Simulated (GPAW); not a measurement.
The F K edge of atom 2 in BaF2 (Frankdicksonite, Fm-3m), with 4 Ba at 2.68 Å (tetrahedral, site symmetry -43m), was computed in 2 ways: full core hole (charged cell) and no core hole. Program and functional: GPAW, LDA, Gaussian full width 0.9 eV up to 4 eV, rising linearly to 3.5 eV at 25 eV; cells of 3 and 12 atoms (the run without a hole in the smaller).

Each run is counted from its own lowest empty level or Fermi level and scaled to a mean of 1 over its first 20 eV.

```tsv
E (eV)	run 1	run 2
-2.00	0.00	0.00
-1.25	0.00	0.00
-0.50	0.00	0.00
0.25	0.20	0.21
1.00	1.61	1.29
1.75	1.19	0.76
2.50	0.79	0.75
3.25	1.33	1.28
4.00	1.60	1.12
4.75	2.76	2.03
5.50	0.87	2.49
6.25	0.37	0.78
7.00	0.73	0.99
7.75	1.05	1.18
8.50	0.71	0.90
9.25	0.56	0.80
10.00	0.76	0.79
10.75	0.79	0.76
11.50	0.68	0.75
12.25	0.63	0.69
13.00	0.69	0.64
13.75	0.86	0.73
14.50	1.01	0.94
15.25	1.05	1.00
16.00	1.01	0.85
16.75	1.04	0.76
17.50	1.17	0.88
18.25	1.24	1.11
19.00	1.13	1.21
19.75	0.90	1.06
20.50	0.69	0.77
21.25	0.60	0.54
22.00	0.63	0.46
22.75	0.76	0.54
23.50	0.93	0.69
24.25	1.09	0.85
25.00	1.14	0.95
25.75	1.10	0.96
26.50	1.01	0.90
27.25	0.97	0.84
28.00	1.01	0.83
28.75	1.12	0.90
29.50	1.21	1.03
30.25	1.21	1.15
31.00	1.11	1.18
```

**Question.** Which run is which?

Run 1: full core hole (charged cell) (area from −2 to 6 eV 7.8, main maxima 1.3 eV (1.84), 4.7 eV (2.77), 7.7 eV (1.06) and 18.2 eV (1.24)). Run 2: no core hole (area from −2 to 6 eV 7.5, main maxima 1.2 eV (1.37), 3.2 eV (1.29), 5.2 eV (2.92) and 18.9 eV (1.21)). With each curve scaled to its own mean, the area from −2 to 6 eV with the hole is 7.8 against 7.5, and the centre of weight from −1 to 20 eV moves by +0.1 eV (first and strongest maxima below 20 eV: 1.2 eV (1.37), 3.2 eV (1.29) and 5.2 eV (2.92) without the hole, 1.3 eV (1.84), 4.7 eV (2.77) and 18.2 eV (1.24) with it); the shape changes all the same, by 35 % r.m.s.

What the underlying runs cost (GPAW, LDA, BaF2, cutoff 500 eV), all on 4 MPI ranks of Arm Neoverse V1, shared host:

| run | atoms | k-mesh | spectrum's k-mesh | empty bands | core hole | wall time |
| --- | --- | --- | --- | --- | --- | --- |
| SCF | 3 | 7×7×7 | – | – | – | 6.3 s |
| core-level spectrum | 3 | 7×7×7 | 6×6×6 | 39 | – | 42 s |
| core-level spectrum | 12 | 3×3×3 | 4×4×4 | 144 | FCH | 92 s |

[Banner, clock and machine lines of the logs are left out without a mark of their own.]

[Logs are printed without paths, hosts, clocks, repeated set-up lines and the standing remarks that a program may print on its own settings, such as how far it seeks lower states.]

[Hosts, paths, dates, database ids (printed as entryN), source tags and the programs' standing remarks are cut or masked in the printed files.]

[Lists of maxima count a maximum above −3 eV only where it reaches 4 % of the highest in the window and stands out from its surroundings by 2 % of it (1.5 % where it reaches 55 %); shoulders and weaker maxima are passed over, and of the rest the first, up to two pre-edge ones and the few strongest are named.]

[This study's Quantum ESPRESSO runs used version 7.5.]
